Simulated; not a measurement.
# H_i (8-fold void) in SiO2 (P3_221), charge +1, part 2 of 2

How does the lattice of SiO2 (P3_221) respond to H_i (8-fold void) at charge +1, and which states lie at the filling edge? The model is a cell of 72 host atoms with 1 H put in.

Plane-wave PAW DFT, PBEsol; relaxation and single points of a defect supercell at fixed charge in a uniform background.

So far. Step 2 (Relaxation, PBEsol): Among the atoms that came to bonding distance: O59–H73 1.04 Å (from 2.28).

### 3. Levels and charges at this geometry

Level of this step: plane-wave PAW DFT, PBEsol; single point of a charged defect supercell on the structure relaxed with PBEsol.

Defect states can disperse in a cell of this size, so the energy is taken again at a 2×2×2 shifted mesh, on the relaxed structure. This run also reports how far each state near the gap is spread.

The sampling is now a 2×2×2 shifted mesh.

qp1.point/input.yaml reads:

```yaml
crystal:
  checkpoint: "../qp1.relax.run"
  host: checkpoint
total_charge: 1
basis:
  ecutwfc: 420
  xc_grid: 2
hamiltonian:
  xc: pbesol
kpoints:
  mp_grid: { grid: [2, 2, 2], shift: [0.5, 0.5, 0.5] }
scf:
  occupations: { method: fermi_dirac, width: 0.01 }
  max_iter: 80
output:
  forces: true
  eigenvalues: true
  charged_corrections:
    epsilon: [2.49, 2.49, 2.52]
    static_epsilon: [4.62, 4.62, 4.85]
    defect_position: [1.0, 0.173757, 0.416667]
  eigenstates: { localisation: true }
  populations: true
  band_densities: [{ bands: [v1, v1] }, { bands: [c1, c1] }]
  write_density: true
  write_potential: true
  volumetric_format: npy
checkpoint:
  read: "../qp1.relax.run"
  write: "../qp1.point.run"
  compress: false
  write_wavefunctions: false
  write_every: 100000
```

Command:

```sh
dft run input.yaml --threads 8 --pin off --max-ram 22609MiB --backend cpu --events-out ev --progress --plain --runs-dir out
```

Numbers of over 12 decimals in the logs are rounded to 6 here.

Output:

```text
[...]
crystal.checkpoint: the structure is that of <dir>, a `relax` run, at its step 19: its result, under pbesol at a charge of 1 e; 73 atoms read, 0 with a starting moment; crystal.structure_sha256 for this input is
[...]
Crystal: 73 atoms, lattice volume = 922.944 Å³
Basis set: ecut = 420 eV, 18049 PW (Γ), exchange–correlation on 144×144×150 points (8 copies of the dense FFT grid, shifted against one another)
Bands: 265, of which v1, the nominal top of the filled ones, is band 192 counted from 1 (191 counted from 0)
Symmetry: 1 space group operations
[...]
k-points: 4 of 8 (time reversal used)
[...]
Stability of the state it starts from, as read at its close in the unpolarized treatment: not read negative (Ritz values of 1 − χ₀K, real part plus size of imaginary part, from 1.1 to 1.3, by its mixing steps under no symmetry)
[...]
iter 1 solved again at ethr=2.80e-7 eV; its pass at ethr=3.10e-3 eV (dr2=1.07e-3 eV) is discarded
[...]
SCF iter   4: F=-41938.941885 eV  HF=-41938.941885 eV  |F-HF|=2.70e-8  |Δ(HF+E_count)|=   9.49e-8  Δρ=2.52e-6  dr2=5.10e-8  ethr=2.60e-11  ⟨swp⟩=9.8  Hψ=7114  notcnv=0
SCF 1 converged in 4 iterations: F = -41938.941885 eV  dr2 = 5.10e-8
[...]
SCF converged after 4 iterations
Free energy (F): -41938.941885 eV
[...]
Internal energy: -41938.941885 eV  (E = F + TS)
E sigma→0 (E₀):  -41938.941885 eV
Fermi energy:    5.316453 eV
[...]
--- Forces (eV/Å), atoms counted from 1 ---
  atom   1  Si    -0.00080166    -0.00346736     0.00184446
  atom   2  Si    -0.00087299    -0.00079276     0.00004819
  [... 1 atom left out ...]
  atom   4  O     -0.00279671     0.00925104     0.00248833
  [... 2 atoms left out ...]
  atom   7  O      0.00120714     0.00434348     0.00125999
  [... 3 atoms left out ...]
  atom  11  Si    -0.00188854    -0.00410835     0.00013465
  [... 3 atoms left out ...]
  atom  15  O      0.00447636    -0.00190939    -0.00503857
  [... 23 atoms left out ...]
  atom  39  Si    -0.00131853    -0.00300461    -0.00373622
  [... 3 atoms left out ...]
  atom  43  O     -0.00142050     0.00079823     0.00353113
  [... 1 atom left out ...]
  atom  45  O      0.00954567     0.00295800     0.00078332
  [... 7 atoms left out ...]
  atom  53  O     -0.00030241    -0.00138147     0.00059288
  [... 5 atoms left out ...]
  atom  59  O     -0.00934484    -0.01066890    -0.00057987
  [... 13 atoms left out ...]
  atom  73  H      0.00723270    -0.00184292    -0.00423329
  max |Σ_I F_I| component: 8.47e-5 eV/Å
[...]
F Makov-Payne    = n/a  (the rows are of the electrons' constant alone; dft place-levels tells what screens the charge)
[...]
--- Band table (eV) ---
[...]
[... further k-points left out ...]
--- Löwdin populations: 73 sites ---
  site symbol       q [e]
     0     Si      2.2288
     1     Si      2.2269
  [... 1 atom left out ...]
     3      O      6.7709
  [... 2 atoms left out ...]
     6      O      6.7572
  [... 3 atoms left out ...]
    10     Si      2.2366
  [... 3 atoms left out ...]
    14      O      6.7726
  [... 23 atoms left out ...]
    38     Si      2.2237
  [... 3 atoms left out ...]
    42      O      6.7606
  [... 1 atom left out ...]
    44      O      6.7665
  [... 7 atoms left out ...]
    52      O      6.7709
  [... 5 atoms left out ...]
    58      O      6.6443
  [... 13 atoms left out ...]
    72      H      0.5881
  spilling = 0.013586 (of n_electrons = 384.000000)
--- Band densities, each state counted as filled ---
  window                                       electrons  max residual (eV)  cut levels
  bands: [v1, v1]                               2.000000             3.4e-9           0
  bands: [c1, c1]                               2.000000             8.6e-5           0
```

Wall time 41 s (8 threads of Arm Neoverse V2, shared host); peak memory 4.4 GiB; 5.3 min of CPU time.

Under PBEsol at a 2×2×2 shifted mesh the largest force component on this structure is 0.01 eV/Å.

States next to the filling edge at the first k-point, on the run's own zero (eigenstates.tsv). The participation number counts the atoms that a state is spread over, of 73; bands count from 0.

```tsv
spin	band	energy (eV)	occupation	participation	largest share on	share
both	186	2.168	2.00	34.0	O62	0.06
both	187	2.219	2.00	37.5	O35	0.06
both	188	2.246	2.00	34.5	O24	0.05
both	189	2.286	2.00	28.2	O16	0.08
both	190	2.310	2.00	36.8	O14	0.05
both	191	2.322	2.00	27.5	O32	0.07
both	192	8.680	0.00	51.3	O59	0.05
both	193	9.293	0.00	47.8	O59	0.05
both	194	9.491	0.00	54.3	O9	0.03
both	195	9.659	0.00	56.5	O44	0.03
both	196	10.066	0.00	52.9	O14	0.04
```

Under PBEsol at the first k-point of a 2×2×2 shifted mesh, the highest filled state is spread over 27 of 73 atoms, and the lowest empty one, 6.36 eV above it, is spread over 51 of 73 atoms.

Valence electrons by atom (Löwdin), nearest atoms first, with the excess over far atoms of the same element, which can also hold differences between inequivalent host sites (the log counts sites from 0):

```tsv
atom	distance from the centre (Å)	electrons	excess
H73	1.51	0.588	-
O7	2.00	6.757	-0.011
O59	2.01	6.644	-0.124
O53	2.34	6.771	0.003
O4	2.35	6.771	0.003
Si11	2.37	2.237	0.009
Si39	2.42	2.224	-0.003
O15	2.46	6.773	0.005
```

Smooth density of the highest filled band in the ab plane at fractional z = 0.417, through the centre, with atoms of O and H within 0.45 Å of it.

Ten steps, logarithmic in the rise over the least value, from '_' (0.00 × 1e-2 Å⁻³) to '@' (3.10 × 1e-2 Å⁻³), each cell a mean:
```
____....____..::**##++--..____________________..::..____
__________--++**%%%%++::____________________..----..____
________..==##%%##++::..____________________..::..______
________::==++++--::..__________________________________
________..::::....______________________________________
______________......__________________________..________
____________..----::______________________..::..________
______..::--==**==::________________..::::==--..________
____..--**%%%%**==..______________..--======::__________
____::==##@@##==::________________..--==--::____________
____::==****==..____......________......______..::::..__
____..----::..__..------..____________________==++==::..
____........::--==##**==..____________..----==%%##++::__
________..--**##%%@@**--..____________--**%%%%@@##==..__
________::++##%%%%##==..____________..==##@@##**==::____
________::==**++++--..______________::==**++--::..______
________..::::::::..____..__________..::--::____________
______________________________________....______________
__________________________________________::::..________
________..::::______________________..::--++==::________
______::==++--..__________________::==**####==..________
____::++%%**--__________________..--**##**++::..________
__..--****==..____......________..--====--::..__________
__..::----..____::====::..______....::....______________
```
Columns run along a (9.9 Å), rows up along b (9.9 Å). Atoms in or near the plane, at fractional coordinates: O at (0.29, 0.41), O at (0.16, 0.10), O at (0.28, 0.92), O at (0.21, 0.63), O at (0.79, 0.42), O at (0.71, 0.12), O at (0.85, 0.94), O at (0.72, 0.64), H at (0.97, 0.01).

Smooth density of the lowest empty band in the ab plane at fractional z = 0.417, through the centre, with atoms of O and H within 0.45 Å of it.

Ten steps, logarithmic in the rise over the least value, from '0' (0.00 Å⁻³) to '9' (0.10 Å⁻³), each cell a mean:
```
5422321343001122234664499646
4333314763011222345653799534
4333115640122222345542574244
3322102112222222345553223443
3222111122222223345565544433
2222222122222223345554333333
2222211100122223344333112333
2222024410122223332477402332
2210156401222222211687213332
2100254112222222102552133222
1100110122211111100112322111
1110112211001111112332110011
1112221122000111223322441011
1122212564001111222126741011
2222104762011111221046630122
2222103421222111121023212222
2222211133322111222222333322
3333323444332222233333333333
4433212344332222333321112334
4432232244332222332135303444
5424764244332222221487324445
5437862344322222103785244445
6436632443211121102433442246
6411123210001111111355435458
```
Columns run along a (9.9 Å), rows up along b (9.9 Å). Atoms in or near the plane, at fractional coordinates: O at (0.29, 0.41), O at (0.16, 0.10), O at (0.28, 0.92), O at (0.21, 0.63), O at (0.79, 0.42), O at (0.71, 0.12), O at (0.85, 0.94), O at (0.72, 0.64), H at (0.97, 0.01).

Electrostatic potential energy in the ab plane at fractional z = 0.417, through the centre, with atoms of O and H within 0.45 Å of it. With pseudopotentials it is smooth inside the atoms' cores, unlike the true potential.

Ten even steps from '_' (-38 eV) to '@' (10 eV), each cell a mean:
```
%%@@@@%%##****==..--%%@@@@@@@@@@@@@@%%######==____..--++
@@@@@@%%%%##==____--%%@@@@@@@@@@@@@@%%%%%%**..____==%%%%
@@@@@@%%%%##--__::##@@@@@@@@@@@@@@@@@@%%%%##::::++%%@@@@
@@@@@@@@@@%%****##%%%%@@@@@@@@@@@@@@@@@@%%%%####%%%%@@@@
@@@@@@@@@@%%%%######%%@@@@@@@@@@@@@@@@%%%%##**##%%%%@@@@
@@@@@@@@@@%%##**##%%@@@@@@@@@@@@@@@@@@%%##****##%%@@@@@@
@@@@@@@@%%%%****##%%@@@@@@@@@@@@@@@@@@%%**++**%%@@@@@@@@
@@@@@@@@%%==..::##@@@@@@@@@@@@@@@@@@%%++....++@@@@@@@@@@
@@@@@@@@++____::%%@@@@@@@@@@@@@@@@@@##..__..##@@@@@@@@@@
@@@@@@@@--..::**%%%%@@@@@@@@@@@@@@@@**::::**%%%%@@@@@@@@
@@@@@@@@##**######%%@@@@@@@@@@@@@@@@%%######%%%%@@@@@@@@
@@@@@@@@%%##****##%%@@@@@@@@@@@@@@@@%%##########%%@@@@@@
@@@@@@@@%%##**++----##@@@@@@@@@@@@@@%%####++::..**@@@@@@
@@@@@@@@%%##++..__..##@@@@@@@@@@@@@@%%%%**..__..##@@@@@@
@@@@@@@@@@%%--____++@@@@@@@@@@@@@@@@@@%%==__..++%%@@@@@@
@@@@@@@@@@%%++==**%%@@@@@@@@@@@@@@@@@@@@##++**%%%%@@@@@@
@@@@@@@@@@%%%%####%%%%@@@@@@@@@@@@@@@@%%%%######%%@@@@@@
@@@@@@@@%%%%##**##%%@@@@@@@@@@@@@@@@@@%%##**##%%%%@@@@@@
@@@@@@@@%%######%%%%@@@@@@@@@@@@@@@@@@%%##**##%%@@@@@@@@
@@@@@@%%**==++%%%%@@@@@@@@@@@@@@@@@@%%++::::**@@@@@@@@@@
@@@@%%++____--%%%%@@@@@@@@@@@@@@@@@@**..__..##@@@@@@@@@@
%%%%##..____++%%%%@@@@@@@@@@@@@@@@@@==____==%%%%%%@@@@%%
**%%**::::++####%%%%@@@@@@@@@@@@@@@@**==**####%%%%%%%%++
++%%%%######**####%%@@@@@@@@@@@@@@@@%%%%######**--==::__
```
Columns run along a (9.9 Å; values clipped at the 3rd and 97th percentile), rows up along b (9.9 Å). Atoms in or near the plane, at fractional coordinates: O at (0.29, 0.41), O at (0.16, 0.10), O at (0.28, 0.92), O at (0.21, 0.63), O at (0.79, 0.42), O at (0.71, 0.12), O at (0.85, 0.94), O at (0.72, 0.64), H at (0.97, 0.01).

### 4. What came out

* charge: +1
* total moment: none, the run has no spin polarisation
* energy gained in the first finished relaxation of this state as set up: 6.99 eV, from the start as set up
* largest displacement from the places given at the start: 1.51 Å
* neighbours of H73: O 1.04, O 1.64, Si 2.35, Si 2.38, O 2.53, O 2.64, O 2.64 Å
* highest filled state at the first k-point: spread over 27 of 73 atoms
* lowest empty state at the first k-point: 6.36 eV above it, spread over 51 of 73 atoms

In words: At charge +1 the cell relaxes by 6.99 eV from its start (a figure that depends in part on that start) in its first finished relaxation; after the last one (PBEsol) atoms stand up to 1.51 Å from the places given at the start; at the first k-point the highest filled state is spread over 27 of 73 atoms and the lowest empty one lies 6.36 eV above it. The energy fell by 6.992 eV from the randomly displaced start; against the sites as typed, H73 ends farthest off, by 1.51 Å, once the mean shift is taken out. H73 ends 1.51 Å from where it was put, so the defect's name tells the start alone. Atoms in the farther half of the cell moved by 0.11 Å (median): the host may distort by itself, the coarse k-points may move its atoms, or the cell is too small for the defect's strain, so these moves and energies may not be those of an isolated defect. Keep in mind: PBEsol makes the gap too small and tends to spread out bound carriers.

[Logs are printed without paths, hosts, clocks, repeated set-up lines and the standing remarks that a program may print on its own settings, such as how far it seeks lower states.]

[Hosts, paths, dates, database ids (printed as entryN), source tags and the programs' standing remarks are cut or masked in the printed files.]

[A defect's name tells the site on which it was built; relaxed atoms can leave that site.]

[For some hosts the program warned that the k-mesh of the response run may be too coarse for force constants and the static dielectric constant; such warnings are not shown here.]
